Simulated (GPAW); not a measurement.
# How MgO (Periclase) absorbs and reflects light

Aim: the dielectric function of MgO (Periclase), and the optical constants that follow from it. The cell comes from an older database entry, whose edges can differ from later determinations, mostly by under a per cent.

Main program and level: GPAW 26.7.0; DFT, PBE, plane-wave PAW (GPAW data sets), scalar-relativistic, RPA, optical limit.

Most raw output is cut from this account.

The database entry behind the starting cell differs from later determinations by our own check (about 0.1 % long), so it need not match the best structure at ambient conditions.

### Step 1. The structure

The structure is cubic, space group Fm-3m (No. 225). Conventional cell: a = 4.217 Å, b = 4.217 Å, c = 4.217 Å, α = 90.00°, β = 90.00°, γ = 90.00°. Nearest to Mg lie 6 O at 2.11 Å. Nearest to O lie 6 Mg at 2.11 Å. Farther neighbours and most contacts between anions are not listed.

As a file:

```cif
data_structure
_symmetry_space_group_name_H-M 'P 1'
_symmetry_Int_Tables_number 1
_cell_length_a 2.9819
_cell_length_b 2.9819
_cell_length_c 2.9819
_cell_angle_alpha 60.000
_cell_angle_beta 60.000
_cell_angle_gamma 60.000
_cell_volume 18.75
loop_
_atom_site_label
_atom_site_type_symbol
_atom_site_fract_x
_atom_site_fract_y
_atom_site_fract_z
_atom_site_occupancy
Mg1 Mg 0.00000 0.00000 0.00000 1
O2 O 0.50000 0.50000 0.50000 1
```

### Step 2. Ground state

The self-consistent density comes first; it also tells whether there is a gap, which decides the occupations and the need for a Drude term.

This step: DFT, PBE, plane-wave PAW (GPAW data sets), scalar-relativistic, ground state (GPAW 26.7.0).

The input, gs.py:

```python
from ase import Atoms
from ase.dft.bandgap import bandgap
from gpaw import GPAW, PW, FermiDirac

atoms = Atoms(['Mg', 'O'],
              cell=[[0.000000000000, 2.108500000000, 2.108500000000],
                    [2.108500000000, 0.000000000000, 2.108500000000],
                    [2.108500000000, 2.108500000000, 0.000000000000]],
              scaled_positions=[[0.000000000000, 0.000000000000, 0.000000000000],
                                [0.500000000000, 0.500000000000, 0.500000000000]],
              pbc=[True, True, True])
atoms.calc = GPAW(mode=PW(550), xc='PBE', kpts={'size': (10, 10, 10), 'gamma': True},
                  occupations=FermiDirac(0.05), maxiter=150, txt='gs.txt')
print('energy (eV)', atoms.get_potential_energy())
print('Fermi level (eV)', atoms.calc.get_fermi_level())
print('valence electrons', atoms.calc.get_number_of_electrons())
print('gap (eV)', bandgap(atoms.calc, output=None)[0])
print('direct gap (eV)', bandgap(atoms.calc, direct=True, output=None)[0])
atoms.calc.write('gs.gpw')
```

Command:

```console
$ OMP_NUM_THREADS=1 python gs.py
```

Run time: 15 s. Hardware: 1 thread of Arm Neoverse N1, shared host; peak memory 0.13 GiB.

This step gave:

| Item | Value |
| --- | --- |
| energy | -12.02 eV |
| Fermi energy | 5.821 eV |
| gap on the k-mesh | 4.715 eV |
| direct gap on the mesh | 4.715 eV |
| electrons | 16 |

There is a gap, 4.72 eV on this mesh (points off the mesh can give less), so no carriers' term is needed.

### Step 3. Bands for the response

The response needs many more empty bands than the density does.

This step: DFT, PBE, plane-wave PAW (GPAW data sets), scalar-relativistic, bands at fixed density (GPAW 26.7.0).

The input, nscf.py:

```python
from ase.dft.bandgap import bandgap
from gpaw import GPAW, FermiDirac

calc = GPAW('gs.gpw').fixed_density(kpts={'size': (17, 17, 17), 'gamma': True}, nbands=28, convergence={'bands': 22},
                                    occupations=FermiDirac(0.001), txt='nscf.txt')
print('gap (eV)', bandgap(calc, output=None)[0])
print('direct gap (eV)', bandgap(calc, direct=True, output=None)[0])
print('top band over the Fermi level (eV)', min(calc.get_eigenvalues(kpt=k)[21] for k in range(len(calc.get_ibz_k_points()))) - calc.get_fermi_level())
calc.write('full.gpw', mode='all')
```

Command:

```console
$ OMP_NUM_THREADS=1 python nscf.py
```

The job ended after 83 s (1 thread; peak memory 0.19 GiB).

### Step 4. Dielectric function, RPA

Transitions between filled and empty bands, summed over the zone, give the optical response, so mesh, band count and broadening shape it.

The induced potential is part of this response.

This step: DFT, PBE, plane-wave PAW (GPAW data sets), scalar-relativistic, RPA, optical limit (GPAW 26.7.0).

The input, df.py:

```python
from gpaw.response.df import DielectricFunction

df = DielectricFunction('full.gpw', frequencies={'type': 'nonlinear', 'domega0': 0.03, 'omega2': 8},
                        ecut=70,
                        eta=0.12,
                        nbands=22,
                        txt='df.txt')
for direction in ['x']:
    df.get_dielectric_function(xc='RPA', direction=direction, filename=f'df_{direction}.csv')
```

Command:

```console
$ OMP_NUM_THREADS=1 python df.py
```

Elapsed: 18 s, on 1 thread; peak memory 0.22 GiB.

This step gave:

| Quantity | Value |
| --- | --- |
| electronic dielectric constant ε∞, mean over x, y and z (by symmetry where fewer were run) | 3.025 |
| main peak of Im epsilon, first axis | 11.16 eV |

The Im ε, E ∥ x has structure finer than the step of the table below, so its rows give means over 0.5 eV, whole bins alone (the curve runs from 0 to 14.0 eV). Peaks (eV: height): 8.77: 3.49, 11.18: 4.87.

Values under the direct gap are tails of Lorentzian lines. Table of Im ε, E ∥ x by photon energy; means over each step:

```
photon energy (eV)  Im ε, E ∥ x
               0.5      0.00239
               1.0      0.00491
               1.5      0.00769
               2.0       0.0109
               2.5       0.0150
               3.0       0.0205
               3.5       0.0288
               4.0       0.0448
               4.5        0.114
               5.0        0.464
               5.5        0.793
               6.0        0.890
               6.5         1.05
               7.0         1.28
               7.5         1.39
               8.0         1.82
               8.5         2.72
               9.0         3.15
               9.5         2.92
              10.0         2.61
              10.5         3.19
              11.0         4.29
              11.5         3.66
              12.0         2.93
              12.5         2.35
              13.0         2.22
              13.5         1.68
```

Re ε, E ∥ x against photon energy:

```csv
photon energy (eV),"Re ε, E ∥ x"
0.0,3.02
0.5,3.03
1.0,3.04
1.5,3.07
2.0,3.11
2.5,3.16
3.0,3.24
3.5,3.34
4.0,3.48
4.5,3.73
5.0,3.98
5.5,4.01
6.0,4.10
6.5,3.67
7.0,4.00
7.5,4.04
8.0,4.12
8.5,4.29
9.0,3.49
9.5,3.00
10.0,2.62
10.5,2.82
11.0,2.81
11.5,0.585
12.0,0.429
12.5,0.789
13.0,0.847
13.5,0.751
```

The reflectivity at normal incidence, E ∥ x by photon energy; read off at these points:

photon energy (eV), reflectivity at normal incidence, E ∥ x (%) and a bar from the least value:
```
     0.00        7.3 
     0.50        7.3 
     1.00        7.4 
     1.50        7.5 
     2.00        7.6 #
     2.50        7.9 #
     3.00        8.1 #
     3.50        8.6 ##
     4.00        9.1 ###
     4.50       10.1 #####
     5.00       11.3 #######
     5.50       11.7 #######
     6.00       12.1 ########
     6.50       10.7 ######
     7.00       12.4 #########
     7.50       12.8 #########
     8.00       14.0 ###########
     8.50       16.1 ###############
     8.70       18.7 ###################
     9.00       16.6 ################
     9.50       14.8 #############
     9.68       16.3 ###############
    10.00       13.1 ##########
    10.50       16.5 ###############
    11.00       21.5 ########################
    11.25       25.3 ##############################
    11.50       23.1 ##########################
    12.00       20.6 ######################
    12.50       15.1 #############
    13.00       14.3 ############
    13.17       15.8 ##############
    13.50       10.4 #####
```

Refractive index n and extinction k against photon energy:

```
photon energy (eV)     n        k
               0.0  1.74        0
               0.5  1.74   6.9e-4
               1.0  1.74  0.00140
               1.5  1.75  0.00219
               2.0  1.76  0.00309
               2.5  1.78  0.00420
               3.0  1.80  0.00566
               3.5  1.83  0.00781
               4.0  1.87   0.0117
               4.5  1.93   0.0251
               5.0  2.00    0.138
               5.5  2.01    0.195
               6.0  2.04    0.216
               6.5  1.93    0.243
               7.0  2.02    0.309
               7.5  2.04    0.342
               8.0  2.08    0.441
               8.5  2.15    0.578
               9.0  2.02    0.759
               9.5  1.88    0.732
              10.0  1.76    0.692
              10.5  1.88    0.844
              11.0  2.00     1.09
              11.5  1.46     1.24
              12.0  1.30     1.12
              12.5  1.27    0.911
              13.0  1.27    0.879
              13.5  1.12    0.710
```

The Im ε, E ∥ x has structure finer than the step of the table below, so its rows give means over 0.5 eV, whole bins alone (the curve runs from 0 to 14.0 eV). Peaks (eV: height): without local fields 8.70: 3.62, 11.10: 5.62; with local fields 8.77: 3.49, 11.18: 4.87.

Values under the direct gap are tails of Lorentzian lines. Im ε, E ∥ x against photon energy; means over each step:

```csv
photon energy (eV),without local fields,with local fields
0.5,0.00254,0.00239
1.0,0.00521,0.00491
1.5,0.00815,0.00769
2.0,0.0116,0.0109
2.5,0.0158,0.0150
3.0,0.0215,0.0205
3.5,0.0301,0.0288
4.0,0.0465,0.0448
4.5,0.116,0.114
5.0,0.468,0.464
5.5,0.799,0.793
6.0,0.903,0.890
6.5,1.06,1.05
7.0,1.30,1.28
7.5,1.42,1.39
8.0,1.89,1.82
8.5,2.85,2.72
9.0,3.23,3.15
9.5,2.99,2.92
10.0,2.71,2.61
10.5,3.57,3.19
11.0,5.06,4.29
11.5,4.12,3.66
12.0,3.40,2.93
12.5,2.87,2.35
13.0,2.71,2.22
13.5,2.10,1.68
```

Optical constants at common wavelengths, from n + ik = √ε:

```
wavelength (nm)     n      k  R (%)     1/α
           1064  1.75  0.002    7.4   51 µm
            800  1.75  0.002    7.5   28 µm
            633  1.76  0.003    7.6   17 µm
            450  1.79  0.005    8.0  7.3 µm
            405  1.80  0.006    8.2  5.5 µm
            248  2.00  0.138   11.3  143 nm
            193  1.93  0.285   10.9   54 nm
```

Below the direct gap, k and the depth come from the tails of the Lorentzian lines, not from transitions.

Rows near the edge hang on the gap, which this functional as a rule makes too small, and phonon-assisted absorption is left out.

### Step 5. Results

* electronic dielectric constant ε∞, mean over x, y and z (by symmetry where fewer were run) (RPA): 3.02
* main peak of Im epsilon, first axis: 11.2 eV

In words: At this level (PBE, RPA) MgO has ε∞ = 3.02 and n = 1.74 at 1550 nm, and Im ε peaks at 11.2 eV. On the mesh the gap is 4.72 eV and the least direct gap 4.72 eV. Local fields change the static value along x from 3.18 to 3.02 (-5 %). Distinct maxima of Im ε, read by a parabola through the highest points, lie at 8.74 eV (3.5), 9.10 eV (3.3), 11.16 eV (4.9) and 11.84 eV (3.3). Excitons and phonon-assisted transitions are missing; PBE gaps are as a rule too small, which pulls the onset down and ε∞ up. The sum runs over mesh points, so small or evenly spaced maxima can still be ripples of the mesh. In this version of GPAW the matrix elements of the optical limit are incomplete, which can lower ε − 1 by up to a tenth where first-row anions or d states rule, and shift it by more in d metals.

[Machine, clock and banner lines and Python warnings are left out of the logs.]

[Logs are printed without paths, hosts, clocks, repeated set-up lines and the standing remarks that a program may print on its own settings, such as how far it seeks lower states.]

[Hosts, paths, dates, database ids (printed as entryN), source tags and the programs' standing remarks are cut or masked in the printed files.]
